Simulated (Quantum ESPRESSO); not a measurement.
# Easy axis of CrAgS2 with Quantum ESPRESSO

Which axis do the moments of CrAgS2 prefer, and by how much?

Method: PBE; plane waves with PseudoDojo 0.4.1 SR PBE standard potentials, then spin–orbit coupling on the fully relativistic files of the same set, in Quantum ESPRESSO 7.5.

Report form: the programs' logs are mostly left out.

The database entry behind the starting cell differs from later determinations by our own check (c about 0.3 % short), so it need not match the best structure at ambient conditions.

### Step 1. The structure

The structure is trigonal, space group R3m (No. 160). Conventional cell: a = 3.497 Å, b = 3.497 Å, c = 20.481 Å, α = 90.00°, β = 90.00°, γ = 120.00°. Nearest to Cr lie 6 S at 2.39 to 2.45 Å. Nearest to Ag lie 4 S at 2.36 to 2.71 Å. Nearest to S lie 1 Ag at 2.36 Å and 3 Cr at 2.39 Å. Nearest to S lie 3 Cr at 2.45 Å and 3 Ag at 2.71 Å. Farther neighbours and most contacts between anions are not listed.

The cell comes from the Crystallography Open Database.

The settings of this session are cheaper than careful work needs (see the inputs), so it shows what such settings give, not the properties of the crystal.

### Step 2. Collinear run on scalar-relativistic files

pw.in reads:

```
&CONTROL
  calculation = 'scf'
  prefix = 'pwscf'
  outdir = './tmp'
  pseudo_dir = './pseudo'
  disk_io = 'low'
/
&SYSTEM
  ibrav = 0
  celldm(1) = 8
  nat = 4
  ntyp = 3
  ecutwfc = 94
  nbnd = 30
  occupations = 'smearing'
  smearing = 'fd'
  degauss = 0.00367493
  nspin = 2
  starting_magnetization(1) = 0.2143
  starting_magnetization(2) = 0
  starting_magnetization(3) = 0
/
&ELECTRONS
  conv_thr = 8d-11
  electron_maxstep = 150
  mixing_beta = 0.3
/
ATOMIC_SPECIES
Cr     51.9961 Cr.upf
Ag    107.8682 Ag.upf
S      32.0600 S.upf
CELL_PARAMETERS alat
   0.4130705092666    0.2384863697119    1.6126450316025
  -0.4130705092666    0.2384863697119    1.6126450316025
   0.0000000000000   -0.4769727394473    1.6126450316025
ATOMIC_POSITIONS crystal
Cr      0.0000000000    0.0000000000    0.0000000000
Ag      0.1560000000    0.1560000000    0.1560000000
S       0.2713000000    0.2713000000    0.2713000000
S       0.7341000000    0.7341000000    0.7341000000
K_POINTS automatic
4 4 4 0 0 0
```

Command:

```
$ OMP_NUM_THREADS=1 mpirun -n 4 pw.x -nk 4 -in pw.in > pw.out
```

Run time: 3.1 min. Hardware: 4 MPI ranks of Arm Neoverse V1, shared host; peak memory 1.2 GiB.

Spin moment in the atom's sphere by atom:

```
atom  spin moment in the atom's sphere (μB)
 Cr1                                   2.70
 Ag2                                   0.00
  S3                                  -0.07
  S4                                  -0.03
```

This step gave:

```
smearing term TS       : 3.06e-5 eV
magnetization          : 3 μB
absolute magnetization : 3.327 μB
final state            : ferromagnetic
```

### Step 3. One pass along [001] on 5×5×5

Each pass runs in a folder of its own that holds a copy of a collinear save from that input. The collinear spin density is turned to the axis, and its potential is diagonalised once with spin–orbit coupling on fully relativistic PseudoDojo files; the sums over occupied states, with the smearing term, are then compared.

pass.in reads:

```
&CONTROL
  calculation = 'nscf'
  prefix = 'pwscf'
  outdir = './tmp'
  pseudo_dir = './pseudo_fr'
  disk_io = 'nowf'
/
&SYSTEM
  ibrav = 0
  celldm(1) = 8
  nat = 4
  ntyp = 3
  ecutwfc = 94
  nbnd = 56
  occupations = 'smearing'
  smearing = 'fd'
  degauss = 0.00367493
  noncolin = .true.
  lspinorb = .true.
  lforcet = .true.
  starting_magnetization(1) = 0.2143
  angle1(1) = 180
  angle2(1) = 0
  starting_magnetization(2) = 0
  angle1(2) = 180
  angle2(2) = 0
  starting_magnetization(3) = 0
  angle1(3) = 180
  angle2(3) = 0
/
&ELECTRONS
  conv_thr = 8d-11
  electron_maxstep = 150
  mixing_beta = 0.3
  startingpot = 'file'
  startingwfc = 'random'
  diago_thr_init = 1d-09
  diago_full_acc = .true.
/
ATOMIC_SPECIES
Cr     51.9961 Cr.upf
Ag    107.8682 Ag.upf
S      32.0600 S.upf
CELL_PARAMETERS alat
   0.4130705092666    0.2384863697119    1.6126450316025
  -0.4130705092666    0.2384863697119    1.6126450316025
   0.0000000000000   -0.4769727394473    1.6126450316025
ATOMIC_POSITIONS crystal
Cr      0.0000000000    0.0000000000    0.0000000000
Ag      0.1560000000    0.1560000000    0.1560000000
S       0.2713000000    0.2713000000    0.2713000000
S       0.7341000000    0.7341000000    0.7341000000
K_POINTS automatic
5 5 5 0 0 0
```

Command:

```
$ OMP_NUM_THREADS=1 mpirun -n 4 pw.x -nk 4 -in pass.in > pass.out
```

Wall time 8.7 min (4 MPI ranks); peak memory 0.96 GiB.

### Step 4. One pass along (-0.50 0.87 0.00) on 5×5×5

Edit pass.in of step 3 so:

```diff
@@ -21,10 +21,10 @@
   starting_magnetization(1) = 0.2143
-  angle1(1) = 180
-  angle2(1) = 0
+  angle1(1) = 90
+  angle2(1) = 120
   starting_magnetization(2) = 0
-  angle1(2) = 180
-  angle2(2) = 0
+  angle1(2) = 90
+  angle2(2) = 120
   starting_magnetization(3) = 0
-  angle1(3) = 180
-  angle2(3) = 0
+  angle1(3) = 90
+  angle2(3) = 120
 /
```

The job ended after 24 min (4 MPI ranks; peak memory 0.97 GiB).

### Step 5. One pass along (0.00 1.00 0.00) on 5×5×5

Edit pass.in of step 4 so:

```diff
@@ -22,9 +22,9 @@
   angle1(1) = 90
-  angle2(1) = 120
+  angle2(1) = 90
   starting_magnetization(2) = 0
   angle1(2) = 90
-  angle2(2) = 120
+  angle2(2) = 90
   starting_magnetization(3) = 0
   angle1(3) = 90
-  angle2(3) = 120
+  angle2(3) = 90
 /
```

Wall time 22 min (4 MPI ranks); peak memory 0.97 GiB.

### Step 6. The smearing term

The sum of energies times occupations is what pw.x prints as eband (for fewer than 100 k points). With Fermi–Dirac smearing the quantity to compare holds −TS as well, computed here from the energies and weights in the run's XML file (meV a cell, from the first axis, mesh 5×5×5):

```
             axis  plain sum     −TS  free energy
            [001]     0.0000  0.0000       0.0000
(-0.50 0.87 0.00)    -0.1286  0.0001      -0.1285
 (0.00 1.00 0.00)    -0.1286  0.0001      -0.1285
```

### Step 7. Side by side

A pass yields neither state nor moment: for the force theorem these columns are the collinear run's. Anisotropy, by row:

```
          way   mesh               axis          state  energy less the first axis' (meV a primitive cell)  largest spin moment (μB)  CPU time (s)
force theorem  5x5x5              [001]  ferromagnetic                                                   0                     2.703          2081
force theorem  5x5x5  (-0.50 0.87 0.00)  ferromagnetic                                             -0.1285                     2.703          5710
force theorem  5x5x5   (0.00 1.00 0.00)  ferromagnetic                                             -0.1285                     2.703          5149
```

### Step 8. Outcome

| Item | Value |
| --- | --- |
| state | ferromagnetic |
| largest spin moment | 2.70 μB |
| easy axis of those tried | (-0.50 0.87 0.00) and (0.00 1.00 0.00), alike |
| energy along (-0.50 0.87 0.00) less [001] (force theorem) | -0.129 meV a primitive cell, -0.28 MJ/m³ |

**Reading.** On 5×5×5 the smearing term changes the differences by under a twentieth of the largest. The axes (-0.50 0.87 0.00) and (0.00 1.00 0.00) lie lowest and too near each other to be told apart. One mesh cannot show that the size is converged. Shape anisotropy is not included. The moments were started parallel in the primitive cell; if the crystal orders otherwise, its anisotropy is another. No Hubbard term acts here. In such compounds local and semilocal functionals without one often delocalise the d electrons, and can shrink or lose moments and miss the size, sign and order of the couplings.

[Logs and program files are shortened in this print: banners, set-up blocks, solver, clock and traceback lines can be left out without a mark of their own.]

[Logs are printed without paths, hosts, clocks, repeated set-up lines and the standing remarks that a program may print on its own settings, such as how far it seeks lower states.]

[Hosts, paths, dates, database ids (printed as entryN), source tags and the programs' standing remarks are cut or masked in the printed files.]

[Where a cell is said to come from a database of computed structures, the database is the Materials Project.]
